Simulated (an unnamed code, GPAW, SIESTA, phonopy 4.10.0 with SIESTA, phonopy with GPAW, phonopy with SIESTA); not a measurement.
# ZnS (F-43m): modes at Γ in several programs, part 2 of 2

Aim: the zone-centre modes of ZnS (F-43m) from the forces on displaced atoms, in more than one program.

GPAW 26.7.0; DFT LDA, scalar-relativistic, plane waves, GPAW PAW setups (first level; the others are named where they enter).

So far. Step 5 (Force constants by phonopy, GPAW LDA (own cell)): The lowest optical mode at Γ lies at 292 cm⁻¹. Step 7 (Displaced cells, SIESTA LDA DZP (own cell)): The largest force component is 0.10 eV/Å.

The database entry behind the starting cell differs from later determinations by our own check (about 0.1 % short), so it need not match the best structure at ambient conditions.

## 8. Force constants by phonopy, SIESTA LDA DZP (own cell)

Level of this step: DFT LDA, numerical atomic orbitals (DZP), PseudoDojo norm-conserving pseudopotentials converted to PSML (phonopy 4.10.0 with SIESTA).

phonons.py reads:

```python
import numpy as np
import phonopy

ph = phonopy.load('phonopy_disp.yaml', produce_fc=False, is_nac=False)
f = np.load('forces.npy')
ph.forces = f - f.mean(axis=1, keepdims=True)
ph.produce_force_constants()
ph.symmetrize_force_constants()
ph.run_qpoints([[0, 0, 0]])
print('THz', np.round(ph.qpoints.frequencies[0], 3))
ph.set_irreps([0, 0, 0], degeneracy_tolerance=0.05)
ph.show_irreps()
```

Launch:

```console
> python phonons.py
```

Log:

```text
THz [0.    0.    0.    9.145 9.145 9.145]

-------------------------------
  Irreducible representations
-------------------------------
q-point: [0. 0. 0.]
Point group: -43m
Point group at q-point: -43m

Original rotation matrices:

     1         2         3         4         5         6
 --------  --------  --------  --------  --------  --------
  1  0  0   0  1  0   0  0  1  -1 -1 -1  -1 -1 -1   1  0  0
  0  1  0   0  0  1  -1 -1 -1   1  0  0   0  0  1  -1 -1 -1
  0  0  1  -1 -1 -1   1  0  0   0  1  0   0  1  0   0  0  1

     7         8         9        10        11        12
 --------  --------  --------  --------  --------  --------
  0  1  0   0  0  1  -1 -1 -1   1  0  0   0  1  0   0  0  1
  1  0  0   0  1  0   1  0  0   0  1  0   0  0  1  -1 -1 -1
 -1 -1 -1   1  0  0   0  0  1  -1 -1 -1   1  0  0   0  1  0

    13        14        15        16        17        18
 --------  --------  --------  --------  --------  --------
  1  0  0   0  1  0   0  0  1  -1 -1 -1   0  1  0   0  0  1
 -1 -1 -1   1  0  0   0  1  0   0  0  1  -1 -1 -1   1  0  0
  0  1  0   0  0  1  -1 -1 -1   1  0  0   0  0  1  -1 -1 -1

    19        20        21        22        23        24
 --------  --------  --------  --------  --------  --------
 -1 -1 -1   1  0  0   0  0  1  -1 -1 -1   1  0  0   0  1  0
  0  1  0   0  0  1   1  0  0   0  1  0   0  0  1  -1 -1 -1
  1  0  0   0  1  0   0  1  0   0  0  1  -1 -1 -1   1  0  0

Transformation matrix:

 0.000  0.500  0.500
-0.500 -0.500  0.000
 0.500  0.000  0.500

Rotation matrices after transformation matrix:

     E        S4        C2        S4        C2        sgd
 --------  --------  --------  --------  --------  --------
  1  0  0   0  1  0  -1  0  0   0 -1  0   1  0  0   0  1  0
  0  1  0  -1  0  0   0 -1  0   1  0  0   0 -1  0   1  0  0
  0  0  1   0  0 -1   0  0  1   0  0 -1   0  0 -1   0  0  1

    C2        sgd       C3        sgd       C3        S4
 --------  --------  --------  --------  --------  --------
 -1  0  0   0 -1  0   0  0  1   0  0 -1   0  0  1   0  0 -1
  0  1  0  -1  0  0   1  0  0   0  1  0  -1  0  0   0 -1  0
  0  0 -1   0  0  1   0  1  0  -1  0  0   0 -1  0   1  0  0

    C3        sgd       C3        S4        C3        S4
 --------  --------  --------  --------  --------  --------
  0  0 -1   0  0  1   0  0 -1   0  0  1   0  1  0  -1  0  0
  1  0  0   0  1  0  -1  0  0   0 -1  0   0  0  1   0  0 -1
  0 -1  0   1  0  0   0  1  0  -1  0  0   1  0  0   0  1  0

    C3        sgd       C3        sgd       C3        S4
 --------  --------  --------  --------  --------  --------
  0 -1  0   1  0  0   0 -1  0   1  0  0   0  1  0  -1  0  0
  0  0  1   0  0 -1   0  0 -1   0  0  1   0  0 -1   0  0  1
 -1  0  0   0 -1  0   1  0  0   0  1  0  -1  0  0   0 -1  0

Character table:

  1 (  -0.000): T2
    ( 3,   0.0) ( 1, 180.0) ( 1, 180.0) ( 1, 180.0) ( 1, 180.0) ( 1,   0.0)
    ( 1, 180.0) ( 1,   0.0) ( 0,   0.0) ( 1,   0.0) ( 0,   0.0) ( 1, 180.0)
    ( 0,   0.0) ( 1,   0.0) ( 0,   0.0) ( 1, 180.0) ( 0,   0.0) ( 1, 180.0)
    ( 0,   0.0) ( 1,   0.0) ( 0,   0.0) ( 1,   0.0) ( 0,   0.0) ( 1, 180.0)

  4 (   9.145): T2
    ( 3,   0.0) ( 1, 180.0) ( 1, 180.0) ( 1, 180.0) ( 1, 180.0) ( 1,   0.0)
    ( 1, 180.0) ( 1,   0.0) ( 0,   0.0) ( 1,   0.0) ( 0,   0.0) ( 1, 180.0)
    ( 0,   0.0) ( 1,   0.0) ( 0,   0.0) ( 1, 180.0) ( 0,   0.0) ( 1, 180.0)
    ( 0,   0.0) ( 1,   0.0) ( 0,   0.0) ( 1,   0.0) ( 0,   0.0) ( 1, 180.0)
```

Worked out from the results:

```
highest optical zone-centre mode (no LO-TO term) : 305.0 cm⁻¹
lowest optical zone-centre mode                  : 305.0 cm⁻¹
```

No LO-TO term; unit eigenvectors of the mass-weighted matrix. The modes at Γ (shares of kinetic energy by element, %):

| mode | frequency (cm⁻¹) | symmetry | Zn % | S % |
| --- | --- | --- | --- | --- |
| 1 | 0.0 | T2 | 67 | 33 |
| 2 | 0.0 | T2 | 67 | 33 |
| 3 | 0.0 | T2 | 67 | 33 |
| 4 | 305.0 | T2 | 33 | 67 |
| 5 | 305.0 | T2 | 33 | 67 |
| 6 | 305.0 | T2 | 33 | 67 |

The highest optical mode goes from 292 cm⁻¹ in the first level to 305 cm⁻¹, in a cell 2.4 % larger.

## 9. The two compared: GPAW LDA 600 (own cell) and SIESTA LDA DZP (own cell)

Both runs label their modes, so like is set beside like.

Worked out from the results:

```yaml
root_mean_square_difference: 13.4 cm⁻¹
largest_difference: 13.4 cm⁻¹
```

Optical modes, paired by symmetry label. Frequencies side by side, by row:

| q (reciprocal lattice) | mode | GPAW LDA 600 (own cell) (cm⁻¹) | SIESTA LDA DZP (own cell) (cm⁻¹) |
| --- | --- | --- | --- |
| 0 0 0 | 4 | 291.6 | 305 |
| 0 0 0 | 5 | 291.6 | 305 |
| 0 0 0 | 6 | 291.6 | 305 |

The largest difference on the solved modes is 13.4 cm⁻¹, 4.6 % of the first level's highest frequency, on a mode that goes from 292 to 305 cm⁻¹.

## 10. The ladder

Results are set side by side.

Optical modes at the zone centre, no LO-TO term. Levels:

| level | volume (Å³/atom) | highest (cm⁻¹) | median (cm⁻¹) | lowest optical (cm⁻¹) | imaginary modes |
| --- | --- | --- | --- | --- | --- |
| GPAW LDA 600 (own cell) | 18.48 | 291.6 | 291.6 | 291.6 | 0 |
| SIESTA LDA DZP (own cell) | 18.94 | 305 | 305 | 305 | 0 |

The highest mode spans 291.6 to 305.0 cm⁻¹ over the rows.

## 11. Outcome

```
space group after relaxation                                   : F-43m
highest and lowest optical mode, GPAW LDA 600 (own cell)       : 292 and 292 cm⁻¹
highest and lowest optical mode, SIESTA LDA DZP (own cell)     : 305 and 305 cm⁻¹
highest optical zone-centre mode (no LO-TO term) (first level) : 291.6 cm⁻¹
```

What this shows: With GPAW LDA the optical modes of ZnS at the zone centre lie at 292 cm⁻¹, so it is stable at Γ. Without the LO-TO term the highest polar mode is the transverse one. Each in its own relaxed cell, SIESTA LDA DZP misses GPAW LDA 600 by 4.6 % of its highest frequency (root mean square). No row of the table has an imaginary mode at the zone centre; other wavevectors were not solved. No LO-TO term was added to the displaced-cell results, so polar modes near Γ lack their splitting. These are harmonic frequencies at zero temperature: anharmonic shifts and linewidths and thermal expansion are left out.

Measured cost of this study's runs, whether or not they are used above (LDA, ZnS, 2 atoms), on shared hosts:

| program | run | k-mesh | cutoff | basis | supercell | hardware | wall time |
| --- | --- | --- | --- | --- | --- | --- | --- |
| unnamed code | SCF | 6×6×6 | 420 eV | – | – | 4 threads of AMD EPYC 9R45 (Zen 5) | 0.24 s |

[Host names and launcher messages were left out of these logs when they were recorded.]

[Logs are printed without paths, hosts, clocks, repeated set-up lines and the standing remarks that a program may print on its own settings, such as how far it seeks lower states.]

[Hosts, paths, dates, database ids (printed as entryN), source tags and the programs' standing remarks are cut or masked in the printed files.]
